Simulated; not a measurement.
# AlN (F-43m): V_N, q = −1, part 2 of 2

One charge state (−1) of a vacancy in AlN (F-43m), run in a cell of 96 host atoms with 1 N taken out.

Plane-wave PAW DFT, r2SCAN; relaxation and single points of a defect supercell at fixed charge in a uniform background.

So far: Starting point; Relaxation, r2SCAN.

### 3. Levels and charges at this geometry

Level of this step: plane-wave PAW DFT, r2SCAN; single point of a charged defect supercell on the structure relaxed with r2SCAN; PAW set soft_1.

Defect states can disperse in a cell of this size, so the energy is taken again at a 2×2×2 shifted mesh, on the relaxed structure. This run also reports how far each state near the gap is spread, and the spin density at the nuclei.

The sampling is now a 2×2×2 shifted mesh.

Input file qm1_M2.point/input.yaml:

```yaml
crystal:
  checkpoint: "../qm1_M2.relax.run"
  host: checkpoint
total_charge: -1
basis:
  ecutwfc: 500
  xc_grid: 2
hamiltonian:
  xc: r2scan
  pseudopotentials: { kind: paw, paw: { folder: soft_1 } }
kpoints:
  mp_grid: { grid: [2, 2, 2], shift: [0.5, 0.5, 0.5] }
magnetization:
  spin_polarized: true
  initial_magnetization: 2
  spin_locking: { lock_magnetization: hard }
scf:
  occupations: { method: fermi_dirac, width: 0.01 }
  max_iter: 80
output:
  forces: true
  eigenvalues: true
  charged_corrections:
    epsilon: 4.64
    static_epsilon: 8.51
    defect_position: [0.416667, 0.5625, 0.5625]
  eigenstates: { localisation: true }
  populations: true
  efg: {}
checkpoint:
  read: "../qm1_M2.relax.run"
  write: "../qm1_M2.point.run"
  compress: false
  write_wavefunctions: false
  write_every: 100000
```

Started as:

```bash
> dft run input.yaml --threads 4 --pin off --max-ram 15073MiB --backend cpu --events-out ev --progress --plain --runs-dir out
```

Numbers of over 12 decimals in the logs are rounded to 6 here.

The program printed:

```text
[...]
crystal.checkpoint: the structure is that of <dir>, a `relax` run, at its step 12: its result, under r2scan at a charge of -1 e; 95 atoms read, 0 with a starting moment; crystal.structure_sha256 for this input is
[...]
Crystal: 95 atoms, lattice volume = 1001.070 Å³
Basis set: ecut = 500 eV, 25403 PW (Γ), exchange–correlation on 144×192×192 points (8 copies of the dense FFT grid, shifted against one another)
Bands: 286, of which v1, the nominal top of the filled ones, is band 190 counted from 1 (189 counted from 0)
Symmetry: 1 space group operations
[...]
k-points: 4 of 8 (time reversal used)
[...]
Stability of the state it starts from, as read at its close in the collinear treatment: not read, because the mixer in use, unlike msr1, does not test its closes by its own steps (another_mixer); its run was given moments
Starting moments: Σ|m| = 2 μB on 95 of 95 sites; this step starts from the density that it was given
[...]
SCF iter  10: F=-44163.355233 eV  HF=-44163.355233 eV  |F-HF|=1.27e-9  |Δ(HF+E_count)|=   1.99e-8  Δρ=5.81e-7 (↑5.81e-7 ↓5.14e-7)  dr2=1.03e-8  dr2_τ=5.67e-11  dr2_m=3.26e-10  M=2.000 μB ∫|m|=2.194 μB  ethr=6.25e-12  ⟨swp⟩=3.0  Hψ=4969  notcnv=0
SCF 1 converged in 10 iterations: F = -44163.355233 eV  dr2 = 1.03e-8
[...]
this state was not tested for a lower state beside it, because the mixer in use, unlike msr1, does not test its closes by its own steps (another_mixer; see scf.mixing.algorithm and scf.lower_state_search)
SCF converged after 10 iterations
Magnetization: 2.0000 μB (191.0000 up, 189.0000 down)
Absolute magnetization: 2.2034 μB (∫|ρ↑−ρ↓|, with the PAW one-centre terms)
[...]
Per-site moments (μB) at R_I (Å): [(7.705400864944462e-5, 0.779972), (0.000245549, 0.780646), (0.000123608, 0.778006), [... 92 left out ...]
Free energy (F): -44163.355233 eV
[...]
Internal energy: -44163.355233 eV  (E = F + TS)
E sigma→0 (E₀):  -44163.355233 eV
Fermi energy:    10.420258 (↑ 10.420258, ↓ 9.086086) eV
[...]
--- Forces (eV/Å), atoms counted from 1 ---
  atom   1  Al     0.02126938    -0.00125515    -0.00396000
  atom   2  N     -0.01398428    -0.00349714     0.00111514
  [... 27 atoms left out ...]
  atom  30  N     -0.01343442    -0.01724575    -0.01066490
  [... 17 atoms left out ...]
  atom  48  N      0.00484131     0.02073958    -0.01898707
  [... 3 atoms left out ...]
  atom  52  N     -0.02005853    -0.03765218    -0.03034963
  atom  53  Al    -0.01393793     0.06272869     0.05871489
  atom  54  Al     0.00955317     0.00469776    -0.03208884
  atom  55  N     -0.01086182     0.04154520     0.02823054
  [... 3 atoms left out ...]
  atom  59  N      0.01041564    -0.02445794     0.03500503
  atom  60  Al    -0.02819568    -0.00535120     0.00713289
  [... 16 atoms left out ...]
  atom  77  N      0.00289477     0.02339803     0.02307347
  [... 6 atoms left out ...]
  atom  84  Al    -0.02454128    -0.09453343    -0.03694471
  [... 11 atoms left out ...]
  max |Σ_I F_I| component: 2.41e-2 eV/Å
--- PAW observables at the nuclei: V_zz in 10²¹ V/m², potentials from the cell's mean, atoms counted from 1 ---
  [... 58 lines on atoms farther from the defect left out ...]
  atom  30  N  V_zz =    +0.465589   η = 0.4525   by run symmetry: allowed
            electrostatic potential = -516.578025 V   contact ρ = 1411.349104 e/Å³   contact ρ_s (e/Å³): all electrons +0.385119, valence +0.407493
  [... 34 lines on atoms farther from the defect left out ...]
  atom  48  N  V_zz =    +0.695605   η = 0.2112   by run symmetry: allowed
[...]
atom  52  N  V_zz =    +0.682716   η = 0.2177   by run symmetry: allowed
[...]
atom  53  Al V_zz =    +1.269775   η = 0.4684   by run symmetry: allowed
[...]
atom  54  Al V_zz =    +1.186547   η = 0.5173   by run symmetry: allowed
[...]
atom  55  N  V_zz =    +0.593284   η = 0.3292   by run symmetry: allowed
[...]
atom  59  N  V_zz =    +0.721301   η = 0.1144   by run symmetry: allowed
[...]
atom  60  Al V_zz =    +1.217480   η = 0.5038   by run symmetry: allowed
[...]
atom  77  N  V_zz =    +0.555412   η = 0.1719   by run symmetry: allowed
[...]
atom  84  Al V_zz =    +1.156654   η = 0.5351   by run symmetry: allowed
[...]
--- Charged-cell corrections in eV (Makov–Payne, q = -1.000 e, ε = 4.640 of the electrons, 8.510 with the ions) ---
[...]
E_corr1          = +0.441920  (monopole, q²α_M/2εL)
  F Makov-Payne    = n/a  (the rows are of the electrons' constant alone; dft place-levels tells what screens the charge)
[...]
--- Band table (eV; the first three rows and the last of 8) ---
[...]
[... further k-points left out ...]
--- Löwdin populations: 95 sites ---
  site symbol       q [e]    m [muB]
     0     Al      1.8960     0.0008
     1      N      6.0512     0.0004
  [... 27 atoms left out ...]
    29      N      6.0411     0.0345
  [... 17 atoms left out ...]
    47      N      6.0369     0.0274
  [... 3 atoms left out ...]
    51      N      6.0370     0.0204
    52     Al      2.2400     0.2819
    53     Al      2.2582     0.2883
    54      N      6.0400     0.0329
  [... 3 atoms left out ...]
    58      N      6.0354     0.0230
    59     Al      2.2506     0.2821
  [... 16 atoms left out ...]
    76      N      6.0382     0.0218
  [... 6 atoms left out ...]
    83     Al      2.2364     0.2847
  [... 11 atoms left out ...]
  spilling = 0.008232 (of n_electrons = 380.000000)
```

It took 5.6 min on 4 threads of Arm Neoverse V2, shared host; peak memory 7.5 GiB; 21 min of CPU time.

The column dr2 measures how far the density is from self-consistency, as an energy; F and HF (Harris–Foulkes) agree once it is small.

Under r2SCAN at a 2×2×2 shifted mesh the largest force component on this structure is 0.09 eV/Å.

From eigenstates.tsv, first k-point; energies on the run's zero. The participation number counts the atoms that a state is spread over, of 95; bands count from 0.

```tsv
spin	band	energy (eV)	occupation	participation	largest share on	share
down	183	6.380	1.00	50.0	N75	0.05
down	184	6.422	1.00	51.3	N59	0.04
down	185	6.489	1.00	53.8	N89	0.04
down	186	6.536	1.00	52.3	N95	0.04
down	187	6.570	1.00	53.3	N87	0.03
down	188	7.229	1.00	11.6	Al54	0.14
down	189	10.895	0.00	85.1	Al84	0.02
down	190	11.329	0.00	29.1	Al84	0.11
down	191	11.392	0.00	19.6	Al53	0.14
down	192	11.564	0.00	42.7	Al54	0.07
down	193	11.762	0.00	40.0	Al60	0.08
up	185	6.470	1.00	53.9	N89	0.04
up	186	6.519	1.00	52.3	N95	0.04
up	187	6.556	1.00	52.1	N87	0.03
up	188	6.795	1.00	17.1	Al54	0.11
up	189	10.064	1.00	13.6	Al54	0.15
up	190	10.133	1.00	12.6	Al53	0.17
up	191	10.774	0.00	72.3	Al84	0.04
up	192	11.478	0.00	46.8	Al53	0.06
up	193	11.603	0.00	29.3	Al54	0.09
up	194	11.720	0.00	88.4	Al84	0.02
up	195	11.997	0.00	92.1	N34	0.02
```

Under r2SCAN at the first k-point of a 2×2×2 shifted mesh, the highest filled state is spin up, spread over 13 of 95 atoms, and the lowest empty one, 0.64 eV above it, is spin up, spread over 72 of 95 atoms.

Valence electrons by atom (Löwdin), nearest atoms first, with the excess over far atoms of the same element, which can also hold differences between inequivalent host sites (the log counts sites from 0):

```tsv
atom	distance from the centre (Å)	electrons	excess
Al54	1.80	2.258	0.362
Al60	1.81	2.251	0.354
Al53	1.84	2.240	0.343
Al84	1.85	2.236	0.340
N59	3.06	6.035	-0.016
N52	3.06	6.037	-0.014
N48	3.07	6.037	-0.014
N77	3.08	6.038	-0.013
```

The largest moments in the atoms' spheres: N24 0.05, N61 0.05, N46 0.04, N83 0.04, Al84 0.04, Al54 0.04 μB.

Contact couplings A = (2/3) μ0 ge μB gN μN ρs / (2S h), for each element's most abundant magnetic isotope:

```tsv
atom	isotope	distance from the centre (Å)	contact spin density (e/Å³)	A (MHz)
Al84	27Al	1.85	1.89	163.5
Al53	27Al	1.84	1.78	153.5
Al60	27Al	1.81	1.60	137.9
Al54	27Al	1.80	1.54	132.9
N24	14N	3.17	0.594	14.2
N61	14N	3.15	0.568	13.6
N46	14N	3.16	0.534	12.8
N83	14N	3.15	0.517	12.4
Al21	27Al	4.76	0.134	11.5
Al37	27Al	4.77	0.119	10.2
```

From the caveats of place-levels on the r2SCAN run of this state at a 2×2×2 shifted mesh, each cut to its opening words:

- charge −1 (2 μB): flagged: stability check not made

### 4. Summary of results

```
charge                                                                 : −1
total moment                                                           : 2.00 μB, locked in the input
energy gained in the first finished relaxation of this state as set up : 2.70 eV, from the randomly displaced start
largest displacement from the ideal sites                              : 0.14 Å
atoms nearest to the centre                                            : Al 1.80, Al 1.81, Al 1.84, Al 1.85, N 3.06, N 3.06, N 3.07, N 3.08, N 3.08, N 3.09, N 3.09, N 3.10 Å
highest filled state at the first k-point                              : spin up, spread over 13 of 95 atoms
lowest empty state at the first k-point                                : 0.64 eV above it, spin up, spread over 72 of 95 atoms
largest contact hyperfine coupling                                     : 163 MHz (27Al, Al84)
```

In words: At charge −1 the cell relaxes by 2.70 eV from its start (a figure that depends in part on that start) in its first finished relaxation; after the last one (r2SCAN) atoms stand up to 0.14 Å from the ideal sites; at the first k-point the highest filled state is spread over 13 of 95 atoms and the lowest empty one lies 0.64 eV above it. place-levels (r2SCAN) holds charge −1 at 2 μB (lowest) and 0 μB (0.08 eV over the lowest), and puts (0/−1) at 4.19 eV above the valence top, with a gap of 3.93 eV. The energy fell by 2.695 eV from the randomly displaced start; against the sites as typed, Al54 ends farthest off, by 0.14 Å, once the mean shift is taken out. Against a neutral run at the same places, place-levels reads the difference in charge as narrow (1.17 Å where it is widest against the cell, wide from 1.31 Å); the carrier so read can be that of either run. Limits: r2SCAN makes the gap too small and tends to spread out bound carriers.

[Logs are printed without paths, hosts, clocks, repeated set-up lines and the standing remarks that a program may print on its own settings, such as how far it seeks lower states.]

[Hosts, paths, dates, database ids (printed as entryN), source tags and the programs' standing remarks are cut or masked in the printed files.]

[A defect's name tells the site on which it was built; relaxed atoms can leave that site.]

[For some hosts the program warned that the k-mesh of the response run may be too coarse for force constants and the static dielectric constant; such warnings are not shown here.]
